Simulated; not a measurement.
# The substitutional impurity Ru_Al in AlN (F-43m) at charge −1

Aim: the structure, spin and electronic states of Ru_Al in AlN (F-43m) with charge −1. The model is a cell of 54 host atoms with 1 Al taken out and 1 Ru put in.

Method: plane-wave PAW DFT, r2SCAN; relaxation and single points of a defect supercell at fixed charge in a uniform background.

## Step 1: Set-up

The cell holds 54 atoms: 26 Al, 27 N and 1 Ru. Cell: a = 9.269 Å, b = 9.269 Å, c = 9.269 Å, α = 60.0°, β = 60.0°, γ = 60.0°. It derives from AlN (space group F-43m). Nearest the centre at fractional (0.333, 0.667, 0.667): Ru35 at 0.00 Å, N34 at 1.89 Å, N30 at 1.89 Å, N18 at 1.89 Å, N36 at 1.89 Å, Al23 at 3.09 Å, Al31 at 3.09 Å, Al5 at 3.09 Å. The cell carries charge −1.

As a file:

```xyz
54
Lattice="0.0000 6.5542 6.5542 6.5542 0.0000 6.5542 6.5542 6.5542 0.0000" Properties=species:S:1:pos:R:3 pbc="T T T"
Al    0.0000    0.0000    0.0000
N     1.0924    1.0924    1.0924
Al    2.1847    2.1847    0.0000
N     3.2771    3.2771    1.0924
Al    4.3695    4.3695    0.0000
N     5.4618    5.4618    1.0924
Al    2.1847    0.0000    2.1847
N     3.2771    1.0924    3.2771
Al    4.3695    2.1847    2.1847
N     5.4618    3.2771    3.2771
Al    6.5542    4.3695    2.1847
N     7.6466    5.4618    3.2771
Al    4.3695    0.0000    4.3695
N     5.4618    1.0924    5.4618
Al    6.5542    2.1847    4.3695
N     7.6466    3.2771    5.4618
Al    8.7389    4.3695    4.3695
N     9.8313    5.4618    5.4618
Al    0.0000    2.1847    2.1847
N     1.0924    3.2771    3.2771
Al    2.1847    4.3695    2.1847
N     3.2771    5.4618    3.2771
Al    4.3695    6.5542    2.1847
N     5.4618    7.6466    3.2771
Al    2.1847    2.1847    4.3695
N     3.2771    3.2771    5.4618
Al    4.3695    4.3695    4.3695
N     5.4618    5.4618    5.4618
Al    6.5542    6.5542    4.3695
N     7.6466    7.6466    5.4618
Al    4.3695    2.1847    6.5542
N     5.4618    3.2771    7.6466
Al    6.5542    4.3695    6.5542
N     7.6466    5.4618    7.6466
Ru    8.7389    6.5542    6.5542
N     9.8313    7.6466    7.6466
Al    0.0000    4.3695    4.3695
N     1.0924    5.4618    5.4618
Al    2.1847    6.5542    4.3695
N     3.2771    7.6466    5.4618
Al    4.3695    8.7389    4.3695
N     5.4618    9.8313    5.4618
Al    2.1847    4.3695    6.5542
N     3.2771    5.4618    7.6466
Al    4.3695    6.5542    6.5542
N     5.4618    7.6466    7.6466
Al    6.5542    8.7389    6.5542
N     7.6466    9.8313    7.6466
Al    4.3695    4.3695    8.7389
N     5.4618    5.4618    9.8313
Al    6.5542    6.5542    8.7389
N     7.6466    7.6466    9.8313
Al    8.7389    8.7389    8.7389
N     9.8313    9.8313    9.8313
```

Known beforehand: the electronic dielectric constant, 4.64, and the static one, 8.51, computed on the host (DFPT, PBEsol, on the r2SCAN cell), and a cell off the functional's own equilibrium shifts the ionic part.

The cell's shortest repeat is 9.3 Å.

The run is spin-polarised, with the moment locked to 4 μB.

## Step 2: Relaxing the atoms, r2SCAN

Each atom starts 0.05 Å or so off its site in a random direction: a symmetric start keeps its symmetry, and would miss off-centre moves and Jahn–Teller distortions. Forces are taken at one point at (¼, ¼, ¼). The cell holds 1 electron more than the neutral one, with a uniform background that keeps it neutral on the whole. The moment is locked at 4 μB to get this spin state; other moments, where tried, are runs of their own.

The input, qm1_M4.relax/input.yaml:

```yaml
crystal:
  lattice:
    - [0.0, 6.55418986, 6.55418986]
    - [6.55418986, 0.0, 6.55418986]
    - [6.55418986, 6.55418986, 0.0]
  atoms:
    - { symbol: Al, position: [0.0, 0.0, 0.0] }
    - { symbol: "N", position: [0.08333333, 0.08333333, 0.08333333] }
    - { symbol: Al, position: [0.0, 0.0, 0.33333333] }
    - { symbol: "N", position: [0.08333333, 0.08333333, 0.41666667] }
    - { symbol: Al, position: [0.0, 0.0, 0.66666667] }
    - { symbol: "N", position: [0.08333333, 0.08333333, 0.75] }
    - { symbol: Al, position: [0.0, 0.33333333, 0.0] }
    - { symbol: "N", position: [0.08333333, 0.41666667, 0.08333333] }
    - { symbol: Al, position: [0.0, 0.33333333, 0.33333333] }
    - { symbol: "N", position: [0.08333333, 0.41666667, 0.41666667] }
    - { symbol: Al, position: [0.0, 0.33333333, 0.66666667] }
    - { symbol: "N", position: [0.08333333, 0.41666667, 0.75] }
    - { symbol: Al, position: [0.0, 0.66666667, 0.0] }
    - { symbol: "N", position: [0.08333333, 0.75, 0.08333333] }
    - { symbol: Al, position: [0.0, 0.66666667, 0.33333333] }
    - { symbol: "N", position: [0.08333333, 0.75, 0.41666667] }
    - { symbol: Al, position: [0.0, 0.66666667, 0.66666667] }
    - { symbol: "N", position: [0.08333333, 0.75, 0.75] }
    - { symbol: Al, position: [0.33333333, 0.0, 0.0] }
    - { symbol: "N", position: [0.41666667, 0.08333333, 0.08333333] }
    - { symbol: Al, position: [0.33333333, 0.0, 0.33333333] }
    - { symbol: "N", position: [0.41666667, 0.08333333, 0.41666667] }
    - { symbol: Al, position: [0.33333333, 0.0, 0.66666667] }
    - { symbol: "N", position: [0.41666667, 0.08333333, 0.75] }
    - { symbol: Al, position: [0.33333333, 0.33333333, 0.0] }
    - { symbol: "N", position: [0.41666667, 0.41666667, 0.08333333] }
    - { symbol: Al, position: [0.33333333, 0.33333333, 0.33333333] }
    - { symbol: "N", position: [0.41666667, 0.41666667, 0.41666667] }
    - { symbol: Al, position: [0.33333333, 0.33333333, 0.66666667] }
    - { symbol: "N", position: [0.41666667, 0.41666667, 0.75] }
    - { symbol: Al, position: [0.33333333, 0.66666667, 0.0] }
    - { symbol: "N", position: [0.41666667, 0.75, 0.08333333] }
    - { symbol: Al, position: [0.33333333, 0.66666667, 0.33333333] }
    - { symbol: "N", position: [0.41666667, 0.75, 0.41666667] }
    - { symbol: Ru, position: [0.33333333, 0.66666667, 0.66666667], spin: 4.0 }
    - { symbol: "N", position: [0.41666667, 0.75, 0.75] }
    - { symbol: Al, position: [0.66666667, 0.0, 0.0] }
    - { symbol: "N", position: [0.75, 0.08333333, 0.08333333] }
    - { symbol: Al, position: [0.66666667, 0.0, 0.33333333] }
    - { symbol: "N", position: [0.75, 0.08333333, 0.41666667] }
    - { symbol: Al, position: [0.66666667, 0.0, 0.66666667] }
    - { symbol: "N", position: [0.75, 0.08333333, 0.75] }
    - { symbol: Al, position: [0.66666667, 0.33333333, 0.0] }
    - { symbol: "N", position: [0.75, 0.41666667, 0.08333333] }
    - { symbol: Al, position: [0.66666667, 0.33333333, 0.33333333] }
    - { symbol: "N", position: [0.75, 0.41666667, 0.41666667] }
    - { symbol: Al, position: [0.66666667, 0.33333333, 0.66666667] }
    - { symbol: "N", position: [0.75, 0.41666667, 0.75] }
    - { symbol: Al, position: [0.66666667, 0.66666667, 0.0] }
    - { symbol: "N", position: [0.75, 0.75, 0.08333333] }
    - { symbol: Al, position: [0.66666667, 0.66666667, 0.33333333] }
    - { symbol: "N", position: [0.75, 0.75, 0.41666667] }
    - { symbol: Al, position: [0.66666667, 0.66666667, 0.66666667] }
    - { symbol: "N", position: [0.75, 0.75, 0.75] }
  host:
    repeats: [3, 3, 3]
    atoms:
      - { symbol: Al, position: [0.0, 0.0, 0.0] }
      - { symbol: "N", position: [0.25, 0.25, 0.25] }
total_charge: -1
basis:
  ecutwfc: 500
  xc_grid: 2
hamiltonian:
  xc: r2scan
  pseudopotentials: { kind: paw, paw: { folder: soft_1 } }
kpoints:
  mp_grid: { grid: [1, 1, 1], shift: [0.25, 0.25, 0.25] }
magnetization:
  spin_polarized: true
  initial_magnetization: 4
  spin_locking: { lock_magnetization: hard }
scf:
  occupations: { method: fixed }
  max_iter: 100
output:
  forces: true
  charged_corrections:
    epsilon: 4.64
    static_epsilon: 8.51
    defect_position: [0.333333, 0.666667, 0.666667]
relax:
  f_tol: 0.02
  max_steps: 80
  random_displacement: { amplitude: 0.05, seed: 7761 }
checkpoint:
  write: "../qm1_M4.relax.run"
  compress: false
  write_wavefunctions: true
  write_every: 100000
```

The run is started by

```sh
dft run input.yaml --threads 4 --pin off --max-ram 7536MiB --backend cpu --events-out ev --progress --plain --runs-dir out
```

Numbers of over 12 decimals in the logs are rounded to 6 here.

The log of the run:

```text
[... repeated set-up lines and file paths are left out, and long positions are rounded to six places ...]
Warning: This run holds its total moment fixed (magnetization.spin_locking.lock_magnetization: hard) and mixes its density by anderson or broyden (scf.mixing.algorithm, typed or taken by auto). [...]
Engine: dft, aarch64-unknown-linux-gnu
Pseudopotentials: kind: paw
Pseudopotential: Al, paw, valence charge 3, recommended cutoff 500 eV (meta_gga), soft_1/Al.paw
Pseudopotential: N, paw, valence charge 5, recommended cutoff 500 eV (meta_gga), soft_1/N.paw
Pseudopotential: Ru, paw, valence charge 16, recommended cutoff 500 eV (meta_gga), soft_1/Ru.paw
Functional definition: r2SCAN
  parameter k0 = 0.174
  parameter k1 = 0.065
  parameter a1 = 4.9479
  exchange = r2scan_x(k0 = k0, k1 = k1, a1 = a1)
  correlation = r2scan_c
Crystal: 54 atoms, lattice volume = 563.102 Å³
Basis set: ecut = 500 eV, 14331 PW (Γ), exchange–correlation on 144×144×144 points (8 copies of the dense FFT grid, shifted against one another)
Bands: 171, of which v1, the nominal top of the filled ones, is band 115 counted from 1 (114 counted from 0)
Symmetry: 1 space group operations
k-points: 1
Non-local potential: Al, projectors of the file, l = 0: 2, l = 1: 2, l = 2: 1
Non-local potential: N, projectors of the file, l = 0: 2, l = 1: 2, l = 2: 1
Non-local potential: Ru, projectors of the file, l = 0: 3, l = 1: 2, l = 2: 2, l = 3: 1
PAW form: soft (Blöchl's): semilocal exchange-correlation on the pseudo side does not see the compensation charge
PAW frozen core: Al, regenerated for the run's functional (the file was generated under x = pbe(κ = 0.804, μ = 0.219515), c = pbe(β = 0.066725))
PAW frozen core: N, regenerated for the run's functional (the file was generated under x = pbe(κ = 0.804, μ = 0.219515), c = pbe(β = 0.066725))
PAW frozen core: Ru, regenerated for the run's functional (the file was generated under x = pbe(κ = 0.804, μ = 0.219515), c = pbe(β = 0.066725))
PAW one-centre angular grid: Al, 302 points (default); XC on 160 Gauss nodes
PAW one-centre angular grid: N, 302 points (default); XC on 160 Gauss nodes
PAW one-centre angular grid: Ru, 590 points (default); XC on 160 Gauss nodes
Initial density: superposition of atomic densities (chi_scale 0.1, normalization cell, long waves kept (reshape's long-wave potential 0.03 eV rms))
Starting moments: Σ|m| = 4 μB on 1 of 54 sites
Initial wavefunctions: pseudopotential atomic-orbital guess
Functional: x = r2scan, c = r2scan; τ floored in thin density (d = 2e-4 eV/Å³)
SCF iter   1: F=—  HF=-30421.558051 eV  |F-HF|=—  |Δ(HF+E_count)|=         —  Δρ=7.22e-2 (↑7.22e-2 ↓6.75e-2)  dr2=1.35e2  dr2_τ=3.82e0  dr2_m=1.30e0  M=4.000 μB ∫|m|=4.845 μB  β_m=1.20  ethr=3.10e-3  ⟨swp⟩=5.0  Hψ=1101  notcnv=0  defer=101
preconditioner: auto → Resta (q_TF=auto, 2.350 Å⁻¹)  ε∞=3.4  [insulator: Δε(μ)=0.290 eV  Ē_g=14.983 eV  n_scr=136 (ndim 8)  ℏωp=23.3 eV  f_vac=0.000  ε∞_Penn≈3.4]
spin=Collinear: Resta preconditioning applied to the charge; magnetization (m = ρ↑ − ρ↓) channel mixes plain (no charge-response kernel on spin).
SCF iter   2: F=—  HF=-30398.066317 eV  |F-HF|=—  |Δ(HF+E_count)|=    2.35e1  Δρ=3.62e-2 (↑3.52e-2 ↓3.62e-2)  dr2=3.34e1  dr2_τ=4.86e-1  dr2_m=3.04e-1  M=4.000 μB ∫|m|=4.145 μB  β_m=1.20  ethr=3.10e-3  ⟨swp⟩=3.5  Hψ=606  notcnv=0  defer=104  κ⁻¹=1.0e0(r=1)
SCF iter   3: F=—  HF=-30394.612081 eV  |F-HF|=—  |Δ(HF+E_count)|=    3.45e0  Δρ=2.03e-2 (↑2.03e-2 ↓1.98e-2)  dr2=7.53e0  dr2_τ=8.10e-2  dr2_m=3.86e-2  M=4.000 μB ∫|m|=4.071 μB  β_m=1.20  ethr=3.10e-3  ⟨swp⟩=2.5  Hψ=602  notcnv=0  defer=105  κ⁻¹=1.4e-1(r=2)
SCF iter   4: F=—  HF=-30395.357662 eV  |F-HF|=—  |Δ(HF+E_count)|=   7.46e-1  Δρ=1.29e-2 (↑1.29e-2 ↓1.24e-2)  dr2=1.86e0  dr2_τ=2.67e-2  dr2_m=5.36e-3  M=4.000 μB ∫|m|=4.074 μB  β_m=1.20  ethr=3.10e-3  ⟨swp⟩=3.0  Hψ=591  notcnv=0  defer=106  κ⁻¹=9.4e-3(r=3)
SCF iter   5: F=—  HF=-30395.569542 eV  |F-HF|=—  |Δ(HF+E_count)|=   2.12e-1  Δρ=6.42e-3 (↑6.27e-3 ↓6.42e-3)  dr2=4.43e-1  dr2_τ=9.20e-3  dr2_m=4.41e-3  M=4.000 μB ∫|m|=4.068 μB  β_m=1.20  ethr=8.07e-4  ⟨swp⟩=2.5  Hψ=249  notcnv=0  defer=108  κ⁻¹=4.3e-3(r=4)
SCF iter   6: F=—  HF=-30395.649573 eV  |F-HF|=—  |Δ(HF+E_count)|=   8.00e-2  Δρ=1.23e-3 (↑1.22e-3 ↓1.23e-3)  dr2=2.87e-2  dr2_τ=4.61e-4  dr2_m=1.26e-3  M=4.000 μB ∫|m|=4.061 μB  β_m=1.20  ethr=1.93e-4  ⟨swp⟩=2.0  Hψ=362  notcnv=0  defer=108  κ⁻¹=4.2e-4(r=5)
SCF iter   7: F=—  HF=-30395.654534 eV  |F-HF|=—  |Δ(HF+E_count)|=   4.96e-3  Δρ=7.36e-4 (↑7.36e-4 ↓7.32e-4)  dr2=6.27e-3  dr2_τ=1.18e-4  dr2_m=4.78e-5  M=4.000 μB ∫|m|=4.058 μB  β_m=1.20  ethr=1.25e-5  ⟨swp⟩=3.0  Hψ=477  notcnv=0  defer=108  κ⁻¹=5.8e-5(r=6)
SCF iter   8: F=—  HF=-30395.655551 eV  |F-HF|=—  |Δ(HF+E_count)|=   1.02e-3  Δρ=4.88e-4 (↑4.27e-4 ↓4.88e-4)  dr2=2.23e-3  dr2_τ=4.14e-5  dr2_m=4.05e-5  M=4.000 μB ∫|m|=4.057 μB  β_m=1.20  ethr=2.73e-6  ⟨swp⟩=2.0  Hψ=476  notcnv=0  defer=108  κ⁻¹=1.0e-5(r=7)
SCF iter   9: F=—  HF=-30395.656391 eV  |F-HF|=—  |Δ(HF+E_count)|=   8.40e-4  Δρ=3.80e-4 (↑1.92e-4 ↓3.80e-4)  dr2=7.79e-4  dr2_τ=1.00e-5  dr2_m=6.78e-5  M=4.000 μB ∫|m|=4.057 μB  β_m=1.20  ethr=9.69e-7  ⟨swp⟩=2.0  Hψ=476  notcnv=0  defer=108  κ⁻¹=1.9e-6(r=8)
[...]
relax step  14: F+E_penalty+E_count = -30399.29086912 eV  Δ(F+E_penalty+E_count) = -1.593e-3 eV  max|allowed force component| = 3.358e-2 eV/Å  Δτ_max = 0.0074 Å  (15 SCF iters, accepted)
[...]
relax step  15: F+E_penalty+E_count = -30399.29106428 eV  Δ(F+E_penalty+E_count) = -1.952e-4 eV  max|allowed force component| = 1.744e-2 eV/Å  Δτ_max = 0.0073 Å  (11 SCF iters, accepted)
NSCF: frozen V_eff on 1 k-points
the band table was solved once a step of the walk had ended and its energy, with any forces and stress, was formed, with the checks that follow a solve (1887 applications of the Hamiltonian). They found nothing against the state; [...]
iter 1 solved again at ethr=1.31e-11 eV; its pass at ethr=3.10e-3 eV (dr2=3.00e-8 eV) is discarded
SCF iter   1: F=—  HF=-30399.291064 eV  |F-HF|=—  |Δ(HF+E_count)|=         —  Δρ=1.91e-6 (↑1.66e-6 ↓1.91e-6)  dr2=3.00e-8  dr2_τ=8.01e-10  dr2_m=2.41e-9  M=4.000 μB ∫|m|=4.060 μB  β_m=1.20  ethr=1.31e-11  ⟨swp⟩=1.0  Hψ=952  notcnv=0
SCF iter   2: F=-30399.291064 eV  HF=-30399.291064 eV  |F-HF|=1.86e-8  |Δ(HF+E_count)|=   2.09e-8  Δρ=2.17e-6 (↑1.20e-6 ↓2.17e-6)  dr2=2.94e-8  dr2_τ=5.49e-10  dr2_m=3.40e-9  M=4.000 μB ∫|m|=4.060 μB  ethr=1.30e-11  ⟨swp⟩=3.0  Hψ=810  notcnv=0
SCF 16 converged in 2 iterations: F = -30399.291064 eV  dr2 = 2.94e-8
NSCF: frozen V_eff on 1 k-points
the band table was solved once a step of the walk had ended and its energy, with any forces and stress, was formed, with the checks that follow a solve (1313 applications of the Hamiltonian). They found nothing against the state; [...]
SCF converged after 2 iterations
Stability not checked: this state was not tested for a lower state beside it, because the mixer in use, unlike msr1, does not test its closes by its own steps (another_mixer; see scf.mixing.algorithm and scf.lower_state_search)
Magnetization: 4.0000 μB (117.0000 up, 113.0000 down)
Absolute magnetization: 4.0615 μB (∫|ρ↑−ρ↓|, with the PAW one-centre terms)
Spin contamination: 0.0154 ħ² per cell (⟨S²⟩ above its minimum at these occupations)
Per-site moments (μB) at R_I (Å): [(0.000423479, 0.778103), (0.000460827, 0.780361), (0.000231163, 0.779792), [... 51 left out ...]
Free energy (F): -30399.291064 eV
Harris-Foulkes:  -30399.291064 eV  (|F-HF|=1.86e-8)
Internal energy: -30399.291064 eV  (E = F + TS)
E sigma→0 (E₀):  -30399.291064 eV
Fermi energy:    9.482135 (↑ 9.418716, ↓ 9.482135) eV
--- Per-component energies (eV) ---
  E_band       = 95.304355
  E_kinetic    = 4724.121227
  E_local      = -8403.434665  (includes V_loc(G=0)·N_el)
  E_nonlocal   = 1588.561059
  E_hartree    = 3182.150231
  E_xc         = -2737.001080
  E_vxc        = -3402.363328  (∫ρ·V_xc dr)
  E_paw        = -19384.816254  (= ΣΔE_a)
  E_vpaw       = -962.095371  (= ΣTr[D̂ρ^β])
  E_aug_tail   = 0.000452  (compensation charges beyond the density's cutoff)
  E_vtau       = 186.214631  (kinetic-family band-sum trace: ∫τ·v_τ [+ j·A + Jᵃ·Aᵃ] dr)
  E_ewald      = -9366.200023
  E_core_change = -2.672012  (= ΣΔE_core)
  E_smearing   = -0.000000  (= −TS)
  E_closure    = -0.000000  (closes the sum)
  E_deformation_potential = -17.497301  (in the stress; not in F)
  Σ components = -30399.291064   (vs F -30399.291064, Δ=0.00e0)
--- Forces (eV/Å), atoms counted from 1 ---
  atom   1  Al     0.00179660     0.00000329     0.00074658
  atom   2  N     -0.00038966    -0.00045364    -0.00030642
  [... 2 atoms left out ...]
  atom   5  Al    -0.00400905     0.00388235    -0.00123168
  [... 7 atoms left out ...]
  atom  13  Al    -0.00530590    -0.00516431     0.00168471
  [... 4 atoms left out ...]
  atom  18  N     -0.00191783     0.00963145    -0.00371513
  [... 4 atoms left out ...]
  atom  23  Al     0.00064742     0.00121436    -0.00022987
  [... 6 atoms left out ...]
  atom  30  N      0.00478355    -0.00605805    -0.00340280
  atom  31  Al     0.00231057     0.00174776     0.00323446
  [... 2 atoms left out ...]
  atom  34  N     -0.00884320     0.00005502    -0.00053813
  atom  35  Ru     0.00638030    -0.01134389    -0.01751566
  atom  36  N      0.00887875     0.01165583     0.00639324
  [... 16 atoms left out ...]
  atom  53  Al     0.00083869    -0.00013655     0.00053294
  [... 1 atom left out ...]
  max |Σ_I F_I| component: 1.01e-2 eV/Å
--- Charged-cell corrections in eV (Makov–Payne, q = -1.000 e, ε = 8.510) ---
  F (periodic)     = -30399.291064  (uncorrected; the corrections below are reported, never added to it)
  E_corr1          = +0.295917  (monopole, q²α_M/2εL)
  F Makov-Payne    = -30398.995148  (F + E_corr1; no measured alignment; for a localised charge, not one spread in a band: unchecked)
  no potential alignment in this run, which stands beside a crystal: run the host's input off dft write-host-input, and read the two finished runs by dft place-levels (neither reads a slab, a wire or a sheet, whose cell leaves a vacuum)
--- Band table (eV) ---
  k-point 0 ↑: bands = ["-66.4421", "-36.3443", "-35.7055", "-35.2833", [... 163 left out ...] "18.4463", "18.8306", "19.1762", "19.2139"]
  k-point 0 ↓: bands = ["-64.0193", "-33.3117", "-33.2187", "-33.0904", [... 163 left out ...] "18.5100", "18.9102", "19.2143", "19.2430"]
--- Relaxed structure (15 steps of the walk, 11 accepted, 0 SCFs on fresh bases) ---
  F+E_penalty+E_count = -30399.29106428 eV   max|allowed force component| = 1.744e-2 eV/Å
  atoms:
    - { symbol: Al, position: [1.649623239093742e-5, -0.000115, -0.000727] }
    - { symbol: N, position: [0.083367, 0.083541, 0.082953] }
    [... 2 atoms left out ...]
    - { symbol: Al, position: [-0.001382, 0.001473, 0.665669] }
    [... 7 atoms left out ...]
    - { symbol: Al, position: [-0.001345, 0.666301, 0.000803] }
    [... 4 atoms left out ...]
    - { symbol: N, position: [0.051484, 0.758964, 0.758220] }
    [... 4 atoms left out ...]
    - { symbol: Al, position: [0.333659, 0.000995, 0.665815] }
    [... 6 atoms left out ...]
    - { symbol: N, position: [0.425337, 0.394012, 0.755635] }
    - { symbol: Al, position: [0.333653, 0.666423, 0.000354] }
    [... 2 atoms left out ...]
    - { symbol: N, position: [0.425215, 0.756289, 0.393535] }
    - { symbol: Ru, position: [0.319847, 0.679209, 0.678647] }
    - { symbol: N, position: [0.430410, 0.758571, 0.757904] }
    [... 16 atoms left out ...]
    - { symbol: Al, position: [0.670542, 0.665626, 0.665039] }
    [... 1 atom left out ...]
```

Run time: 7.5 min. Hardware: 4 threads of Arm Neoverse V1, shared host; peak memory 1.9 GiB.

Step by step:

```csv
step,energy less that of the first step (eV),largest force component (eV/Å)
1,0.0000,4.3104
2,-2.8279,1.7997
3,-3.5789,0.3356
4,-3.5201,0.6725
5,-3.6155,0.2122
6,-3.5913,0.8133
7,-3.6221,0.0224
8,-3.6222,0.0179
9,-3.6223,0.0194
10,-3.6230,0.0899
11,-3.6238,0.0774
12,-3.5096,1.2958
13,-3.6235,0.0777
14,-3.6254,0.0336
15,-3.6256,0.0174
```

Relaxation steps 4, 6, 12, 13 were tried and not accepted.

The atoms that moved most (Å, from the sites as typed, ahead of the random displacement, the mean shift of all atoms taken out):

```csv
atom,dx,dy,dz,length
N18,0.114,-0.152,-0.151,0.242
N36,0.109,0.145,0.145,0.233
N30,-0.110,0.097,-0.092,0.174
N34,-0.109,-0.092,0.096,0.173
Ru35,0.162,-0.007,-0.007,0.162
Al17,-0.017,-0.026,-0.025,0.040
Al53,-0.016,0.018,0.018,0.030
N20,0.015,0.002,0.002,0.015
```

The largest force component ends at 0.0174 eV/Å, within the tolerance of 0.02 eV/Å. The energy fell by 3.63 eV, counted from the randomly displaced start.

Neighbours of Ru35 at the end:

```csv
atom,distance (Å)
N18,2.037
N36,2.044
N34,2.163
N30,2.163
Al13,2.984
Al5,2.985
Al31,2.989
Al23,2.990
```

(Continued in part 2 of 2.)

[Logs are printed without paths, hosts, clocks, repeated set-up lines and the standing remarks that a program may print on its own settings, such as how far it seeks lower states.]

[Hosts, paths, dates, database ids (printed as entryN), source tags and the programs' standing remarks are cut or masked in the printed files.]

[A defect's name tells the site on which it was built; relaxed atoms can leave that site.]

[For some hosts the program warned that the k-mesh of the response run may be too coarse for force constants and the static dielectric constant; such warnings are not shown here.]
